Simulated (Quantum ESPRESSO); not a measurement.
# Trilayer MgCl2: surface electronic structure, part 3 of 3

Wanted: the bands by layer, the work function or ionisation potential, and valence spectra of trilayer MgCl2.

Quantum ESPRESSO 7.5; DFT, PBEsol, plane waves, ultrasoft GBRV pseudopotentials, scalar-relativistic.

So far, gap on the k-mesh (eV): step 2 (relaxing the atoms) 4.94.

## 6. Bands by layer

The bands are solved at chosen points on the fixed potential, and their plane-wave coefficients give each state's share by layer.

File bands.in:

```
&control
  calculation = 'bands'
  prefix = 'pes'
  outdir = './tmp'
  pseudo_dir = './pp'
  verbosity = 'high'
/
&system
  ibrav = 0
  nat = 9
  ntyp = 2
  ecutwfc = 40.0
  ecutrho = 200.0
  occupations = 'smearing'
  nbnd = 50
  smearing = 'fd'
  degauss = 0.00147
/
&electrons
  conv_thr = 5.4e-08
  mixing_beta = 0.3
  electron_maxstep = 120
  mixing_mode = 'local-TF'
  diago_full_acc = .true.
/
ATOMIC_SPECIES
Cl 35.4500 cl_pbesol_v1.4.uspp.F.UPF
Mg 24.3050 mg_pbesol_v1.4.uspp.F.UPF
CELL_PARAMETERS angstrom
 3.933483200 0.000000000 0.000000000
 0.000000000 3.933483200 0.000000000
 0.000000000 0.000000000 28.990612950
ATOMIC_POSITIONS crystal
Cl 0.000000000 0.500000000 0.713485270
Mg 0.500000000 0.500000000 0.668621200
Cl 0.500000000 0.000000000 0.624192670
Cl 0.000000000 0.500000000 0.544530800
Mg 0.500000000 0.500000000 0.500000000
Cl 0.500000000 0.000000000 0.455469200
Cl 0.000000000 0.500000000 0.375807330
Mg 0.500000000 0.500000000 0.331378800
Cl 0.500000000 0.000000000 0.286514730
K_POINTS crystal
48
 0.50000000 0.50000000 0.00000000 1
 0.47500000 0.47500000 0.00000000 1
 0.45000000 0.45000000 0.00000000 1
 0.42500000 0.42500000 0.00000000 1
 0.40000000 0.40000000 0.00000000 1
 0.37500000 0.37500000 0.00000000 1
 ! [... 40 more points ...]
 0.50000000 0.42857143 0.00000000 1
 0.50000000 0.46428571 0.00000000 1
```

The run is started by

```
> OMP_NUM_THREADS=1 mpirun -n 4 pw.x -nk 4 -in bands.in > bands.out
```

Run time: 3.4 min. Hardware: 4 MPI ranks of Arm Neoverse V1, shared host; 14 min of CPU time.

A(k,E), total over k along the path and E. Zero: valence-band maximum.

Ten even steps from '_' (0.0 eV⁻¹) to '@' (8.4 eV⁻¹), each cell a mean:
```
________________::::::::::::::::::::..______________________
__________________..::......::..____________________________
______________________......________________________________
____________________________________________________________
____________________________________________________________
____________________________________________________________
____________________________________________________________
____________________________________________________________
____________________________________________________________
______________..................................____________
::------==++****####%%%%%%%%%%%%######********++++==------::
##########********++++++++++++**************######%%%%######
@@@@@@%%%%%%##########%%@@%%%%##################****##%%@@@@
++++++++++++++**######**********++======----====++****++++++
::::----========::::..........::--==----------::::::::::::::
------::::..______________________....::::::::::::----------
____________________________________________________________
____________________________________________________________
____________________________________________________________
____________________________________________________________
____________________________________________________________
____________________________________________________________
```
Columns: k along the path (Å⁻¹) from 0 to 2.73; rows upwards: E (eV) from -7.04 to 6.36.

A(k,E), top over k along the path and E. Zero: valence-band maximum.

Ten even steps from '_' (0.00 eV⁻¹) to '@' (1.69 eV⁻¹), each cell a mean:
```
________________::::::::::::::::::..________________________
__________________..::::::::::..____________________________
______________________......________________________________
____________________________________________________________
____________________________________________________________
____________________________________________________________
____________________________________________________________
____________________________________________________________
____________________________________________________________
________________..................................__________
::::::----==++++**####%%%%%%%%%%%%%%%%%%%%%%####++==----::::
%%%%@@%%%%%%######****++++++++++==++++++******##@@@@@@@@@@%%
@@%%%%%%##########%%%%@@@@@@%%##++++==============++**##%%@@
====++++++++++******++++++++******==----::::::------========
::::------==----::............::--++++++============------::
::::::::....______________________....::------::::::::::::::
____________________________________________________________
____________________________________________________________
____________________________________________________________
____________________________________________________________
____________________________________________________________
____________________________________________________________
```
Columns: k along the path (Å⁻¹) from 0 to 2.73; rows upwards: E (eV) from -7.04 to 6.36.

A(k,E), middle over k along the path and E. Zero: valence-band maximum.

Values in eV⁻¹, 12 rows by 16 columns, each cell a mean:
```
0.17 0.01 0.01 0.05 0.28 0.46 0.51 0.49 0.48 0.33 0.16 0.14 0.01 0.01 0.01 0.17
0.03 0.01 0.01 0.01 0.03 0.17 0.30 0.25 0.07 0.03 0.02 0.02 0.01 0.01 0.01 0.03
0.02 0.01 0.02 0.02 0.02 0.03 0.04 0.04 0.03 0.02 0.02 0.02 0.02 0.02 0.01 0.02
0.03 0.03 0.03 0.03 0.03 0.04 0.04 0.04 0.04 0.04 0.03 0.03 0.03 0.03 0.03 0.03
0.06 0.06 0.07 0.08 0.09 0.10 0.11 0.11 0.10 0.09 0.09 0.09 0.08 0.07 0.06 0.06
0.50 0.58 0.77 1.02 1.21 1.36 1.45 1.41 1.29 1.20 1.13 1.10 0.96 0.73 0.58 0.50
1.91 1.84 1.79 1.67 1.56 1.52 1.57 1.56 1.56 1.63 1.73 1.77 1.73 1.68 1.78 1.90
1.20 1.24 1.25 1.41 1.49 1.43 1.31 1.36 1.40 1.16 0.94 0.89 1.04 1.22 1.27 1.20
0.70 0.69 0.60 0.33 0.18 0.13 0.12 0.12 0.19 0.44 0.61 0.65 0.67 0.69 0.70 0.70
0.08 0.07 0.06 0.05 0.04 0.04 0.04 0.04 0.04 0.05 0.06 0.07 0.07 0.07 0.07 0.08
0.03 0.03 0.02 0.02 0.02 0.02 0.02 0.02 0.02 0.02 0.02 0.03 0.03 0.03 0.03 0.03
0.02 0.01 0.01 0.01 0.01 0.01 0.01 0.01 0.01 0.01 0.01 0.01 0.01 0.01 0.01 0.02
```
Columns: k along the path (Å⁻¹) from 0 to 2.73; rows upwards: E (eV) from -7.04 to 6.36.

Peaks of A(k,E) at the labelled points: for each region the eleven nearest the zero at most, each over 6 % of that point's highest, and the highest may be left out; weight and spread sum the levels within three half widths or 0.3 eV, so near peaks share levels. Peaks of the spectral function, the first 40 of 41 rows:

```
point  weight on  E (eV)  A (1/eV)  weight near the peak  rms spread of levels (eV)
    M      total      -3      3.23                     3                      0.199
    M      total   -1.06     10.25                    11                       0.28
    M        top   -2.76     0.638                 0.542                      0.174
    M        top    -0.9       2.3                 2.264                       0.27
    M     middle    -3.2     1.059                  0.95                      0.232
    M     middle   -2.74     0.891                  0.95                      0.232
    M     middle   -2.04     1.126                 1.436                      0.232
    M     middle   -1.52     2.147                 3.093                      0.346
    M     middle   -1.12     2.975                 3.263                      0.297
    M     middle   -0.12     1.053                  0.91                      0.286
    Γ      total    -1.4     9.915                     9                      0.234
    Γ      total   -0.12     10.07                     8                      0.189
    Γ      total    4.96     1.968                     2                      0.241
    Γ      total    5.42     2.111                     2                      0.241
    Γ      total    6.22     2.938                     3                      0.235
    Γ        top    -1.3     2.023                 1.602                      0.187
    Γ        top   -0.62     0.993                 1.487                      0.356
    Γ        top    -0.1     1.888                 1.558                       0.22
    Γ        top    4.96     0.375                 0.504                      0.226
    Γ        top    5.42     0.638                 0.504                      0.226
    Γ        top     6.1     0.647                 0.571                      0.242
    Γ     middle   -1.44     3.207                 2.566                      0.187
    Γ     middle   -0.14     3.101                 2.337                      0.126
    Γ     middle    4.94     0.654                 0.441                      0.173
    Γ     middle    6.24     0.968                 0.909                      0.214
    X      total   -2.84     3.374                     3                      0.182
    X      total   -2.08      3.04                     3                      0.344
    X      total    -1.8     3.395                     5                      0.348
    X      total    -1.2     7.541                     7                      0.221
    X      total    -0.8     6.436                     9                       0.33
    X      total   -0.06     7.469                     6                      0.205
    X        top   -2.66     1.209                 1.001                      0.214
    X        top    -1.8     0.571                 0.587                      0.294
    X        top   -1.32     0.722                   1.1                      0.393
    X        top   -0.76     1.177                 1.039                      0.273
    X        top   -0.02      1.92                 1.431                       0.18
    X     middle   -3.06     1.061                 0.919                      0.202
    X     middle   -2.68     0.875                 1.398                      0.413
    X     middle   -2.12     1.078                 0.848                      0.283
    X     middle   -1.24     2.385                 2.071                      0.235
```

States with weight above 0.08 nearest the zero at M of the zone, within the window kept, -3.2 to 6.7 eV (levels that the program groups as degenerate share a row):

```
E (eV)  weight, total  weight, top  weight, middle
 -1.66           1.00         0.07            0.52
 -1.51           1.00         0.11            0.47
 -1.44           1.00         0.20            0.09
 -1.15           2.00         0.17            0.84
 -1.14           1.00         0.26            0.33
 -1.01           2.00         0.34            0.39
 -0.87           2.00         0.79            0.28
 -0.71           1.00         0.27            0.34
 -0.36           1.00         0.23            0.09
 -0.10           1.00         0.09            0.49
```

States with weight above 0.08 nearest the zero at Γ of the zone, within the window kept, -3.2 to 6.7 eV (levels that the program groups as degenerate share a row):

```
E (eV)  weight, total  weight, top  weight, middle
 -1.70           1.00         0.25            0.27
 -1.48           2.00         0.09            1.06
 -1.40           2.00         0.19            0.58
 -1.29           2.00         0.83            0.25
 -1.06           1.00         0.24            0.33
 -0.63           1.00         0.31            0.06
 -0.26           1.00         0.15            0.38
 -0.18           2.00         0.26            0.97
 -0.08           2.00         0.54            0.05
 -0.01           2.00         0.31            0.87
```

States with weight above 0.08 nearest the zero at X of the zone, within the window kept, -3.2 to 6.7 eV (levels that the program groups as degenerate share a row):

```
E (eV)  weight, total  weight, top  weight, middle
 -1.15           1.00         0.00            0.00
 -1.03           1.00         0.09            0.37
 -0.78           1.00         0.30            0.31
 -0.78           1.00         0.19            0.04
 -0.56           1.00         0.09            0.41
 -0.35           1.00         0.24            0.08
 -0.07           1.00         0.01            0.54
 -0.06           1.00         0.01            0.40
 -0.04           1.00         0.09            0.45
  0.00           1.00         0.99            0.01
```

## 7. Outcome

```yaml
ionisation_potential: 8.05 eV
electron_affinity_kohn_sham: 3.11 eV
```

In words: The valence top of trilayer MgCl2 lies 8.05 eV below the vacuum and the lowest empty level 3.11 eV. The gap on the path is nearly direct (the least direct gap, at Γ, is within 0.03 eV). At 21.2 eV the valence spectrum has its highest listed peaks within 10.8 eV at 0.3 eV (Cl 3p) and 1.3 eV (Cl 3p). At 1486.7 eV the valence spectrum has its highest listed peaks within 13 eV at 0.3 eV (Cl 3p), 1.3 eV (Cl 3p) and 12.7 eV (Cl 3s). The shell named is the one with most of the intensity, cross sections included, not always the one with most states there. In the main run, from 1486.7 eV towards hard X-rays the Cl 3s share grows by 27 points, as its cross section falls more slowly with photon energy than those of the shells it gains on. The structure comes from a computed Materials Project entry, not from a measurement. The in-plane lattice is the parent's, not this functional's own, and band edges are sensitive to such strain. The affinity uses the Kohn–Sham gap, which is too small, so the true affinity is lower and the true ionisation potential usually higher.

[Logs are printed without paths, hosts, clocks, repeated set-up lines and the standing remarks that a program may print on its own settings, such as how far it seeks lower states.]

[Hosts, paths, dates, database ids (printed as entryN), source tags and the programs' standing remarks are cut or masked in the printed files.]

[Maps of the electrostatic potential energy from the unnamed code leave out the sawtooth potential of an applied field or a dipole correction, so their vacuum need not be flat; work functions include it.]
